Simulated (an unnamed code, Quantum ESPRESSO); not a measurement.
# The valence band of La2O3 as photoemission sees it

Wanted: projected DOS of La2O3, weighted into photoemission and X-ray emission spectra, at several levels of theory.

Calculated with the unnamed code and Quantum ESPRESSO 7.5; DFT, PBE, plane-wave PAW, default files, scalar-relativistic, in the first sound run; inputs show where later runs differ.

Most raw output is cut from this account.

## Step 1: Set-up

Symmetry: P-3m1, No. 164, trigonal system. The conventional cell has a = 3.931 Å, b = 3.931 Å, c = 6.112 Å, α = 90.00°, β = 90.00°, γ = 120.00°. Nearest to La lie 7 O at 2.36 to 2.72 Å. Nearest to O lie 6 La at 2.72 Å. Nearest to O lie 4 La at 2.36 to 2.44 Å. Farther neighbours and most contacts between anions are not listed.

## Step 2: Self-consistent run, DOS and bands

First the ground state, then the DOS by atom and shell, which the cross sections turn into spectra. The DOS is taken on a denser mesh than the density.

The input, input.yaml:

```yaml
crystal:
  lattice:
    - [3.930777878, 0.0, 0.0]
    - [-1.965388939, 3.404153499, 0.0]
    - [0.0, 0.0, 6.11195352]
  atoms:
    - { symbol: La, position: [0.3333333333, 0.6666666667, 0.24623568] }
    - { symbol: La, position: [0.6666666667, 0.3333333333, 0.75376432] }
    - { symbol: O, position: [0.0, 0.0, 0.0] }
    - { symbol: O, position: [0.3333333333, 0.6666666667, 0.64589065] }
    - { symbol: O, position: [0.6666666667, 0.3333333333, 0.35410935] }
kpoints:
  mp_grid: { grid: [6, 6, 4] }
  band_path:
    path:
      - [[0.0, 0.0, 0.0], [0.5, 0.0, 0.0], [0.333333, 0.333333, 0.0], [0.0, 0.0, 0.0], [0.0, 0.0, 0.5], [0.5, 0.0, 0.5], [0.333333, 0.333333, 0.5], [0.0, 0.0, 0.5]]
      - [[0.5, 0.0, 0.5], [0.5, 0.0, 0.0]]
      - [[0.333333, 0.333333, 0.5], [0.333333, 0.333333, 0.0]]
    npoints: 10
scf:
  occupations: { method: fermi_dirac, width: 0.02 }
  n_extra_bands: 14
hamiltonian:
  xc: pbe
  pseudopotentials: { kind: paw }
output:
  forces: true
  stress: true
  dos:
    projected: true
    de: 0.05
    e_range: [-36, 12]
    nscf_kmesh: { grid: [12, 12, 8] }
  fatbands: true
```

On the command line:

```sh
$ dft run input.yaml --threads 4 --pin off --max-ram 8192MiB --backend cpu --events-out ev --progress --plain --runs-dir out
```

Wall time 11 s (4 threads of Arm Neoverse N1, shared host); peak memory 0.46 GiB.

This step gave:

* free energy: -14212.0602 eV
* Fermi energy: 11.64 eV
* symmetry operations: 12
* pressure: 1.895 GPa
* gap on the k-mesh: 3.841 eV
* zero of energy: valence-band maximum
* share of occupied states in no projected shell: 0.0021 of the occupied states in the window
* gap on the path: 3.841 eV
* least direct gap on the path: 3.966 eV
* valence top on path: 0 eV

Electronic bands along the path, in eV, zero at the valence-band maximum; v1 is the highest filled band, c1 the lowest empty one:

```tsv
point	v4	v3	v2	v1	c1	c2	c3	c4
Γ	-1.66	-0.39	-0.39	-0.12	4.28	4.57	4.57	5.15
halfway	-0.98	-0.89	-0.38	-0.23	4.19	4.64	4.89	5.19
M	-0.74	-0.66	-0.41	-0.30	3.84	4.66	5.09	5.14
halfway	-0.80	-0.66	-0.48	-0.33	3.90	4.59	4.95	5.02
K	-0.82	-0.82	-0.79	-0.11	3.85	4.70	4.70	4.93
halfway	-0.92	-0.79	-0.56	-0.18	4.18	4.55	4.95	5.13
Γ	-1.66	-0.39	-0.39	-0.12	4.28	4.57	4.57	5.15
halfway	-1.30	-0.42	-0.34	-0.34	4.42	4.63	4.63	5.12
A	-1.01	-0.79	-0.29	-0.29	4.64	4.68	4.68	4.92
halfway	-1.29	-0.54	-0.31	-0.11	4.41	4.80	4.84	5.00
L	-0.96	-0.71	-0.37	0.00	4.37	4.59	4.99	5.13
halfway	-0.85	-0.59	-0.18	-0.07	4.41	4.51	4.96	5.05
H	-0.56	-0.28	-0.28	-0.23	4.23	4.81	4.87	4.87
halfway	-1.08	-0.58	-0.27	-0.10	4.48	4.67	4.87	5.05
A	-1.01	-0.79	-0.29	-0.29	4.64	4.68	4.68	4.92
jump to L	-0.96	-0.71	-0.37	0.00	4.37	4.59	4.99	5.13
halfway	-0.86	-0.55	-0.39	-0.20	4.07	4.67	5.04	5.15
M	-0.74	-0.66	-0.41	-0.30	3.84	4.66	5.09	5.14
jump to H	-0.56	-0.28	-0.28	-0.23	4.23	4.81	4.87	4.87
halfway	-0.69	-0.48	-0.48	-0.16	4.01	4.80	4.80	4.89
K	-0.82	-0.82	-0.79	-0.11	3.85	4.70	4.70	4.93
```

Of the projections kept (La s, La p, La d, La f, O s, O p, not projected), the largest for each band there; the rest of the weight can lie on other orbitals:

```tsv
point	v4	v3	v2	v1	c1	c2	c3	c4
Γ	O p 0.76	O p 0.86	O p 0.86	O p 0.89	La f 0.55	La d 0.56	La d 0.56	La f 0.36
M	O p 0.87	O p 0.83	O p 0.87	O p 0.88	La d 0.59	La f 0.80	La f 0.99	La f 0.74
K	O p 0.79	O p 0.79	O p 0.82	O p 0.87	La d 0.73	La f 0.62	La f 0.62	La f 0.99
Γ	O p 0.76	O p 0.86	O p 0.86	O p 0.89	La f 0.55	La d 0.56	La d 0.56	La f 0.36
A	O p 0.83	O p 0.81	O p 0.88	O p 0.88	La f 0.85	La f 0.63	La f 0.63	La f 0.71
L	O p 0.84	O p 0.83	O p 0.85	O p 0.92	La f 0.55	La f 0.59	La f 0.96	La f 0.96
```

The DOS has structure finer than the step of the table below, so its rows give means over 1 eV, whole bins alone (the curve runs from -31.3 to 5.31 eV). Peaks (eV: height): total -29.6: 22.2, -13.3: 13.8, -0.3: 11.6, 4.6: 10.8; O 2p -2.5: 5.13, -2.0: 6.98, -1.2: 5.40, -0.3: 10.1; La 5p -17.2: 2.23, -13.3: 13.0, -11.6: 3.63; La 5d -2.5: 1.85, -2.0: 2.20, 4.4: 1.77, 4.6: 3.38; O 2s -17.2: 5.11, -15.5: 3.92, -13.0: 1.46, -11.6: 1.32.

* holds the states left over by the projection beside any projected weight of its own. Table of DOS by E, zero at the valence-band maximum; means over each step; 7 of 9 lines; values in states/eV/cell:

```tsv
E (eV)	total	O 2p	La 5p	La 5d	O 2s	La 6p*	La 4f
-30	3.42	0.0567	6.3e-4	0.0918	0.0154	0	0.00143
-29	0.581	0.0123	7.7e-5	0.00995	7.1e-4	0	4.4e-4
-28	0	0	0	0	0	0	0
-27	0	0	0	0	0	0	0
-26	0	0	0	0	0	0	0
-25	0	0	0	0	0	0	0
-24	0	0	0	0	0	0	0
-23	0	0	0	0	0	0	0
-22	0	0	0	0	0	0	0
-21	0	0	0	0	0	0	0
-20	0	0	0	0	0	0	0
-19	0	0	0	0	0	0	0
-18	0.00184	0	5.9e-4	6.6e-5	0.00114	0	0
-17	3.60	0.0251	0.916	0.297	2.14	0	0.0196
-16	1.49	0.0152	0.260	0.159	0.967	0	0.00853
-15	0.911	0.00488	0.111	0.0998	0.644	0	0.00466
-14	1.98	0.131	1.78	0.0405	0.0213	0	0.00217
-13	6.41	0.254	5.71	0.0542	0.378	0	0.00783
-12	3.33	0.0634	2.34	0.0706	0.827	0.00115	0.0125
-11	0.279	0.00156	0.194	0.00472	0.0774	1.9e-4	7.5e-4
-10	0	0	0	0	0	0	0
-9	0	0	0	0	0	0	0
-8	0	0	0	0	0	0	0
-7	0	0	0	0	0	0	0
-6	0	0	0	0	0	0	0
-5	0	0	0	0	0	0	0
-4	0	0	0	0	0	0	0
-3	0.851	0.564	0	0.212	0.00233	0.0145	0.0102
-2	6.98	4.98	0	1.45	0.0192	0.215	0.132
-1	5.94	4.79	0	0.599	0.0238	0.211	0.211
0	4.23	3.67	0	0.153	0.00585	0.177	0.201
1	0	0	0	0	0	0	0
2	0	0	0	0	0	0	0
3	0	0	0	0	0	0	0
4	1.98	0.149	0	0.938	0.00758	0.0357	0.825
```

Simulated valence spectra by photon energy, shown to 13 eV, since a deeper line would dwarf them at some energies; the 100 % can be that line's tail at the edge; this run's widths, added to any smearing of the DOS itself: Gaussian 0.15 eV, Lorentzian 0.2 eV. Intensity against binding energy, zero at the valence-band maximum; values in % of the maximum within 13 eV:

```tsv
binding energy (eV)	21.2 eV	40.8 eV	1486.7 eV	5950 eV
-1.0	1.97	1.89	0.352	0.108
-0.5	4.51	4.41	0.722	0.181
0.0	35.3	35.5	4.79	0.862
0.5	97.2	95.3	14.7	2.95
1.0	60.8	56.4	10.3	2.50
1.5	71.7	63.9	13.3	3.68
2.0	94.0	76.8	19.4	5.88
2.5	57.3	45.4	12.5	4.05
3.0	7.62	6.17	1.71	0.600
3.5	2.34	1.98	0.560	0.225
4.0	1.29	1.12	0.351	0.167
4.5	0.834	0.745	0.271	0.150
5.0	0.592	0.544	0.237	0.149
5.5	0.444	0.422	0.224	0.156
6.0	0.346	0.344	0.226	0.170
6.5	0.278	0.293	0.238	0.191
7.0	0.229	0.258	0.261	0.219
7.5	0.192	0.238	0.297	0.257
8.0	0.163	0.228	0.348	0.310
8.5	0.140	0.229	0.423	0.385
9.0	0.122	0.244	0.537	0.495
9.5	0.107	0.280	0.720	0.671
10.0	0.0950	0.356	1.05	0.982
10.5	0.0848	0.534	1.76	1.66
11.0	0.0761	1.18	4.29	4.02
11.5	-	11.2	43.6	40.4
12.0	-	14.1	53.1	49.4
12.5	-	7.43	27.5	26.4
```

Maxima picked by a test of local sharpness, so broad peaks and shoulders can be missing; peaks within 0.45 eV of a curve's cut are left out. Valence peaks, by row:

```tsv
photon energy (eV)	binding energy (eV)	height (% of the maximum within 13 eV)	main shell	its share (%)
21.2	1.919	96.79	O 2p	73.23
21.2	1.319	71.47	O 2p	83.46
21.2	0.3695	100	O 2p	92.75
40.8	17.17	17.37	O 2s	52.62
40.8	15.52	11.66	O 2s	59.54
40.8	13.32	41.88	La 5p	84.44
40.8	11.77	15.32	La 5p	73.75
40.8	1.919	79.77	O 2p	90.43
40.8	1.269	65.67	O 2p	92.62
40.8	0.3695	100	O 2p	94.39
1487	29.57	144.3	La 5s	98.07
1487	17.17	60.94	O 2s	52.66
1487	15.52	39.19	O 2s	62.2
1487	13.27	155.7	La 5p	97.45
1487	11.72	58.96	La 5p	82.06
1487	1.969	19.75	La 5d	64.11
1487	0.4695	14.85	O 2p	41.03
5950	29.57	201.2	La 5s	99.31
5950	17.17	39.53	La 5p	65.13
5950	15.52	22.42	La 5p	53.17
5950	13.27	160.8	La 5p	99.16
5950	11.77	54.71	La 5p	92.96
5950	1.969	5.963	La 5d	77.58
```

The intensity has structure finer than the step of the table below, so its rows give means over 2 eV, whole bins alone (the curve runs from -31.3 to 1.41 eV). Peaks (eV: height): O K -0.5: 99.9; O K, E along x -0.5: 99.0; O K, E along y -0.5: 99.0; O K, E along z -0.5: 102.

Shapes are the site's partial DOS without matrix elements, which overweights lines from ligand s bands. Intensity against emission energy less the core level's binding energy, zero at the valence-band maximum; means over each step; values in % of the unpolarised maximum:

```tsv
emission energy less the core level's binding energy (eV)	O K	O K, E along x	O K, E along y	O K, E along z
-30	0.564	0.622	0.622	0.449
-28	0.0647	0.0701	0.0701	0.0541
-26	0.0146	0.0150	0.0150	0.0139
-24	0.0155	0.0157	0.0157	0.0150
-22	0.0187	0.0190	0.0190	0.0182
-20	0.0251	0.0256	0.0256	0.0242
-18	0.159	0.164	0.164	0.151
-16	0.325	0.338	0.338	0.299
-14	2.70	2.96	2.96	2.19
-12	1.38	1.46	1.46	1.21
-10	0.123	0.125	0.125	0.119
-8	0.157	0.157	0.157	0.157
-6	0.329	0.327	0.327	0.333
-4	2.71	2.62	2.62	2.90
-2	68.0	68.4	68.4	67.3
0	54.2	53.5	53.5	55.6
```

Sums over each group's atoms; left-over states aren't shared out by site. Site centres, by row:

```tsv
group	element	shell	occupied states	centre of occupied part (eV)	centre up to the window's top (eV)
La1	La	5s	3.699	-29.59	-29.59
La1	La	6s	0.8034	-11.77	-9.73
La1	La	5p	11.32	-13.37	-13.37
La1	La	5d	3.246	-5.679	-1.525
La1	La	4f	0.6126	-2.343	4.678
O3	O	2s	1.755	-14.71	-14.63
O3	O	2p	4.923	-1.093	-0.9673
O4	O	2s	3.373	-15.57	-15.45
O4	O	2p	9.647	-2.107	-1.934
```

Window up to 5.3 eV. Shell moments, by row:

```tsv
element	shell	occupied states an atom	centre of occupied part (eV)	rms width of occupied part (eV)	centre up to the window's top (eV)	rms width up to the window's top (eV)
La	5s	1.849	-29.59	0.06651	-29.59	0.06651
La	6s	0.4017	-11.77	9.861	-9.73	10.73
La	5p	5.658	-13.37	1.38	-13.37	1.38
La	6p*	0.3093	-1.17	0.888	-0.09015	2.426
La	5d	1.623	-5.679	7.24	-1.525	7.522
La	4f	0.3063	-2.343	4.369	4.678	1.917
O	2s	1.709	-15.28	2.559	-15.17	2.94
O	2p	4.857	-1.765	3.035	-1.608	3.157
```

Recipe: projected DOS times atomic cross section and asymmetry factor (unpolarised light, 45° from the beam), occupied states only, Fermi edge at 300 K, a Lorentzian width of 0.2 eV growing by 0 eV per eV of binding energy, and a resolution of 0.15 eV. Curves are cut 10 eV under the photon energy, above any shell that the free atom's threshold puts out of reach, or at the lower edge of the window: 11.2 eV at 21.2 eV, 28.6 eV at 40.8 eV, 31.3 eV at 1486.7 eV and 31.3 eV at 5950 eV. A star in tables and legends marks shells that hold the states left over by the projection (0.2 % of the filled ones), a stand-in for orbitals that the files don't project on. Matrix elements of the solid and inelastic losses aren't modelled, nor non-dipole terms, which matter above 3 keV.

How the area divides among the shells (%):

```tsv
shell	21.2 eV	40.8 eV	1486.7 eV	5950 eV
La 5s	0.0	0.0	17.6	27.0
La 5p	0.0	17.6	55.2	63.2
La 5d	17.9	4.5	7.0	2.8
La 4f	0.3	2.2	1.9	0.1
O 2s	0.0	5.6	14.4	5.8
O 2p	81.7	70.0	3.4	0.4
```

Cross sections used, in Mb an electron:

```tsv
shell	21.2 eV	40.8 eV	1486.7 eV	5950 eV
La 5s	-	-	0.0016	1.2e-4
La 5p	-	0.55	0.0016	8.5e-5
La 5d	3.4	0.48	6.5e-4	1.2e-5
La 4f	0.28	1.1	8.8e-4	3.1e-6
O 2s	-	0.40	9.4e-4	1.8e-5
O 2p	2.7	1.6	6.3e-5	3.1e-7
```

At this level the gap is 3.84 eV on the path.

## Step 3: With spin–orbit coupling

This step: DFT, PBE, plane-wave PAW, default files, with spin-orbit coupling (unnamed code).

Spin–orbit coupling splits and shifts levels of heavy atoms, so the bands are solved again with spinors.

input.yaml: that of step 2 with these lines changed.

```diff
@@ -21,6 +21,6 @@
   occupations: { method: fermi_dirac, width: 0.02 }
-  n_extra_bands: 14
+  n_extra_bands: 28
 hamiltonian:
   xc: pbe
-  pseudopotentials: { kind: paw }
+  pseudopotentials: { kind: paw_fr }
 output:
@@ -33,2 +33,6 @@
     nscf_kmesh: { grid: [12, 12, 8] }
+    method: { smearing: { sigma: 0.08, scheme: gaussian } }
   fatbands: true
+magnetization:
+  noncollinear: true
+  spin_orbit: true
```

The job ended after 2.9 min (4 threads; peak memory 1.1 GiB; 12 min of CPU time).

Numbers from this step:

```yaml
free_energy: -14222.6952 eV
fermi_energy: 11.65 eV
pressure: 1.872 GPa
gap_on_the_k_mesh: 3.828 eV
gap_on_the_path: 3.828 eV
least_direct_gap_on_the_path: 3.955 eV
```

The electronic bands at the labelled points (eV, zero at the valence-band maximum; v1 is the highest filled band, c1 the lowest empty one):

```tsv
point	v4	v3	v2	v1	c1	c2	c3	c4
Γ	-0.37	-0.37	-0.14	-0.14	4.27	4.27	4.54	4.54
halfway	-0.40	-0.40	-0.24	-0.24	4.17	4.17	4.63	4.63
M	-0.43	-0.43	-0.28	-0.28	3.83	3.83	4.66	4.66
halfway	-0.48	-0.48	-0.33	-0.33	3.89	3.89	4.59	4.59
K	-0.81	-0.81	-0.12	-0.12	3.84	3.84	4.69	4.69
halfway	-0.57	-0.57	-0.20	-0.20	4.16	4.16	4.54	4.54
Γ	-0.37	-0.37	-0.14	-0.14	4.27	4.27	4.54	4.54
halfway	-0.38	-0.38	-0.31	-0.31	4.41	4.41	4.61	4.61
A	-0.36	-0.36	-0.25	-0.25	4.63	4.63	4.67	4.67
halfway	-0.33	-0.33	-0.13	-0.13	4.40	4.40	4.77	4.77
L	-0.38	-0.38	0.00	0.00	4.36	4.36	4.58	4.58
halfway	-0.20	-0.20	-0.06	-0.06	4.40	4.40	4.50	4.50
H	-0.29	-0.29	-0.19	-0.19	4.22	4.22	4.79	4.79
halfway	-0.28	-0.28	-0.11	-0.11	4.47	4.47	4.65	4.65
A	-0.36	-0.36	-0.25	-0.25	4.63	4.63	4.67	4.67
jump to L	-0.38	-0.38	0.00	0.00	4.36	4.36	4.58	4.58
halfway	-0.40	-0.40	-0.19	-0.19	4.06	4.06	4.66	4.66
M	-0.43	-0.43	-0.28	-0.28	3.83	3.83	4.66	4.66
jump to H	-0.29	-0.29	-0.19	-0.19	4.22	4.22	4.79	4.79
halfway	-0.49	-0.49	-0.15	-0.15	4.00	4.00	4.78	4.78
K	-0.81	-0.81	-0.12	-0.12	3.84	3.84	4.69	4.69
```

Of the projections kept (La s, La p, La d, La f, O s, O p, not projected), the largest for each band there; the rest of the weight can lie on other orbitals:

```tsv
point	v4	v3	v2	v1	c1	c2	c3	c4
Γ	O p 0.86	O p 0.86	O p 0.89	O p 0.89	La f 0.55	La f 0.55	La d 0.55	La d 0.55
M	O p 0.87	O p 0.87	O p 0.87	O p 0.87	La d 0.59	La d 0.59	La f 0.80	La f 0.80
K	O p 0.81	O p 0.81	O p 0.86	O p 0.86	La d 0.73	La d 0.73	La f 0.62	La f 0.62
Γ	O p 0.86	O p 0.86	O p 0.89	O p 0.89	La f 0.55	La f 0.55	La d 0.55	La d 0.55
A	O p 0.89	O p 0.89	O p 0.88	O p 0.88	La f 0.86	La f 0.86	La f 0.62	La f 0.62
L	O p 0.85	O p 0.85	O p 0.91	O p 0.91	La f 0.55	La f 0.55	La f 0.59	La f 0.59
```

Maxima picked by a test of local sharpness, so broad peaks and shoulders can be missing; peaks within 0.45 eV of a curve's cut are left out. Valence peaks, by row:

```tsv
photon energy (eV)	binding energy (eV)	height (% of the maximum within 13 eV)	main shell	its share (%)
21.2	1.927	89.57	O 2p	73.39
21.2	0.3769	100	O 2p	92.87
60	17.23	9.051	O 2s	74.18
60	15.68	7.838	O 2s	69.14
60	14.43	9.619	La 5p	46.95
60	12.53	10.45	La 5p	62.74
60	1.927	69.84	O 2p	92.92
60	1.277	60.9	O 2p	91.97
60	0.3769	100	O 2p	91.68
100	29.58	4.318	La 5s	88.6
100	17.23	14.71	O 2s	83.91
100	15.68	12.35	O 2s	80.64
100	14.48	12.68	O 2s	54.78
100	12.53	11.61	La 5p	55.45
100	11.78	11.21	O 2s	44.51
100	1.877	65.77	O 2p	89.83
100	1.277	59.54	O 2p	85.77
100	0.3769	100	O 2p	83.59
1487	29.58	46.03	La 5s	97.69
1487	17.23	47.28	La 5p	47.44
1487	15.63	43.08	La 5p	53.25
1487	14.43	78.18	La 5p	82.46
1487	12.53	100	La 5p	93.56
1487	1.977	29.6	La 5d	65.13
1487	0.4269	22.93	O 2p	39.24
9252	29.58	80.69	La 5s	99.25
9252	17.23	31.43	La 5p	74.76
9252	14.38	71.81	La 5p	94.21
9252	12.53	100	La 5p	98.04
9252	1.977	6.663	La 5d	67.82
```

Spectra as before, but with a recipe of its own (widths, and in some runs the light), which changes peak heights and what is resolved: Gaussian 0.15 eV, Lorentzian 0.1 eV plus 0.05 times the binding energy, linear light, analyser at 54.7°, Fermi edge at 20 K; some photon energies differ too.

Side by side:

```tsv
quantity	this run	base run	difference
gap on the path (eV)	3.8284	3.8408	-0.0124
least direct gap on the path (eV)	3.9554	3.9664	-0.0110
gap on the k-mesh (eV)	3.8284	3.8408	-0.0124
```

## Step 4: With a Hubbard U

This step: DFT, PBE+U, plane-wave PAW, default files, scalar-relativistic (unnamed code).

Semilocal functionals spread d and f electrons too much; a Hubbard U localises them.

input.yaml: that of step 3 with these lines changed.

```diff
@@ -21,6 +21,7 @@
   occupations: { method: fermi_dirac, width: 0.02 }
-  n_extra_bands: 28
+  n_extra_bands: 14
 hamiltonian:
   xc: pbe
-  pseudopotentials: { kind: paw_fr }
+  pseudopotentials: { kind: paw }
+  hubbard: [{ species: La, l: f, u_eff: 6 }]
 output:
@@ -33,6 +34,2 @@
     nscf_kmesh: { grid: [12, 12, 8] }
-    method: { smearing: { sigma: 0.08, scheme: gaussian } }
   fatbands: true
-magnetization:
-  noncollinear: true
-  spin_orbit: true
```

Run time: 14 s. Hardware: 4 threads; peak memory 0.62 GiB; 55 s of CPU time.

Numbers from this step:

```
free energy                                    : -14210.8549 eV
Fermi energy                                   : 11.82 eV
pressure                                       : 4.849 GPa
gap on the k-mesh                              : 3.831 eV
share of occupied states in no projected shell : 0.0023 of the occupied states in the window
gap on the path                                : 3.831 eV
least direct gap on the path                   : 3.951 eV
```

Electronic bands along the path, in eV, zero at the valence-band maximum; v1 is the highest filled band, c1 the lowest empty one:

```tsv
point	v4	v3	v2	v1	c1	c2	c3	c4
Γ	-1.64	-0.30	-0.30	-0.04	4.70	4.70	4.76	5.39
halfway	-0.98	-0.87	-0.34	-0.18	4.37	5.24	5.35	6.04
M	-0.71	-0.64	-0.40	-0.25	3.99	5.61	5.92	6.04
halfway	-0.87	-0.66	-0.46	-0.32	3.99	5.22	5.52	6.48
K	-0.84	-0.84	-0.84	-0.12	3.83	5.29	5.29	6.49
halfway	-0.92	-0.81	-0.52	-0.14	4.33	4.96	5.71	6.23
Γ	-1.64	-0.30	-0.30	-0.04	4.70	4.70	4.76	5.39
halfway	-1.27	-0.36	-0.26	-0.26	4.92	4.92	5.23	5.53
A	-0.99	-0.72	-0.20	-0.20	5.19	5.19	5.69	5.90
halfway	-1.30	-0.52	-0.22	-0.11	4.92	5.20	5.80	6.56
L	-0.95	-0.71	-0.34	0.00	4.93	5.07	6.61	6.64
halfway	-0.85	-0.62	-0.17	-0.06	4.77	5.05	6.21	6.29
H	-0.63	-0.27	-0.27	-0.24	4.52	5.14	6.04	6.04
halfway	-1.08	-0.57	-0.17	-0.10	5.04	5.07	6.01	6.07
A	-0.99	-0.72	-0.20	-0.20	5.19	5.19	5.69	5.90
jump to L	-0.95	-0.71	-0.34	0.00	4.93	5.07	6.61	6.64
halfway	-0.86	-0.55	-0.36	-0.18	4.34	5.40	6.21	6.42
M	-0.71	-0.64	-0.40	-0.25	3.99	5.61	5.92	6.04
jump to H	-0.63	-0.27	-0.27	-0.24	4.52	5.14	6.04	6.04
halfway	-0.75	-0.49	-0.49	-0.17	4.07	5.68	5.68	5.87
K	-0.84	-0.84	-0.84	-0.12	3.83	5.29	5.29	6.49
```

Of the projections kept (La s, La p, La d, La f, O s, O p, not projected), the largest for each band there; the rest of the weight can lie on other orbitals:

```tsv
point	v4	v3	v2	v1	c1	c2	c3	c4
Γ	O p 0.77	O p 0.89	O p 0.89	O p 0.93	La d 0.95	La d 0.95	La s 0.65	La d 0.52
M	O p 0.90	O p 0.85	O p 0.89	O p 0.91	La d 0.70	La d 0.73	La d 0.52	La d 0.89
K	O p 0.80	O p 0.80	O p 0.81	O p 0.88	La d 0.84	La d 0.69	La d 0.69	La d 0.81
Γ	O p 0.77	O p 0.89	O p 0.89	O p 0.93	La d 0.95	La d 0.95	La s 0.65	La d 0.52
A	O p 0.84	O p 0.83	O p 0.92	O p 0.92	La d 0.86	La d 0.86	La d 0.71	La s 0.42
L	O p 0.86	O p 0.84	O p 0.88	O p 0.93	La d 0.67	La d 0.61	La d 0.75	La d 0.65
```

Simulated valence spectra by photon energy, shown to 13 eV, since a deeper line would dwarf them at some energies; the 100 % can be that line's tail at the edge; this run's widths, added to any smearing of the DOS itself: Gaussian 0.1 eV, Lorentzian 0.05 eV. Table of intensity by binding energy, zero at the valence-band maximum; values in % of the maximum within 13 eV:

```tsv
binding energy (eV)	21.2 eV	60 eV	150 eV	1486.7 eV	8047.8 eV
-1.0	0.416	0.389	0.384	0.0936	0.0328
-0.5	0.988	0.945	0.933	0.189	0.0520
0.0	28.7	28.7	28.2	3.98	0.655
0.5	84.5	80.6	79.6	15.2	3.14
1.0	46.8	41.7	40.5	10.1	2.42
1.5	50.3	43.9	42.8	12.2	3.45
2.0	87.8	67.0	62.6	25.9	7.15
2.5	59.4	43.7	40.5	18.8	5.78
3.0	4.32	3.13	2.89	1.47	0.534
3.5	0.533	0.421	0.402	0.183	0.0756
4.0	0.279	0.228	0.221	0.110	0.0561
4.5	0.178	0.149	0.147	0.0843	0.0515
5.0	0.125	0.108	0.109	0.0738	0.0518
5.5	0.0935	0.0826	0.0859	0.0703	0.0548
6.0	0.0727	0.0666	0.0715	0.0710	0.0598
6.5	0.0582	0.0557	0.0623	0.0750	0.0669
7.0	0.0478	0.0484	0.0567	0.0821	0.0764
7.5	0.0400	0.0434	0.0537	0.0926	0.0889
8.0	0.0339	0.0404	0.0532	0.108	0.106
8.5	0.0292	0.0392	0.0552	0.129	0.129
9.0	0.0254	0.0399	0.0605	0.160	0.162
9.5	0.0223	0.0431	0.0705	0.208	0.213
10.0	0.0197	0.0505	0.0895	0.288	0.295
10.5	0.0176	0.0672	0.129	0.441	0.452
11.0	0.0158	0.113	0.234	0.829	0.847
11.5	-	0.464	1.06	3.62	3.62
12.0	-	11.9	27.5	95.2	95.4
12.5	-	7.13	16.0	53.8	53.8
```

Spectra as before, but with a recipe of its own (widths, and in some runs the light), which changes peak heights and what is resolved: Gaussian 0.1 eV, Lorentzian 0.05 eV plus 0 times the binding energy, unpolarised light, analyser at 90°, Fermi edge at 300 K; some photon energies differ too.

Side by side:

```tsv
quantity	this run	base run	difference
gap on the path (eV)	3.8309	3.8408	-0.00990
least direct gap on the path (eV)	3.9509	3.9664	-0.0155
gap on the k-mesh (eV)	3.8309	3.8408	-0.00995
```

(Continued in part 2 of 2.)

[Logs are printed without paths, hosts, clocks, repeated set-up lines and the standing remarks that a program may print on its own settings, such as how far it seeks lower states.]

[Hosts, paths, dates, database ids (printed as entryN), source tags and the programs' standing remarks are cut or masked in the printed files.]

[Maps of the electrostatic potential energy from the unnamed code leave out the sawtooth potential of an applied field or a dipole correction, so their vacuum need not be flat; work functions include it.]

[Peak lists hold at most the 14 tallest peaks of each spectrum; further lines can be left out.]
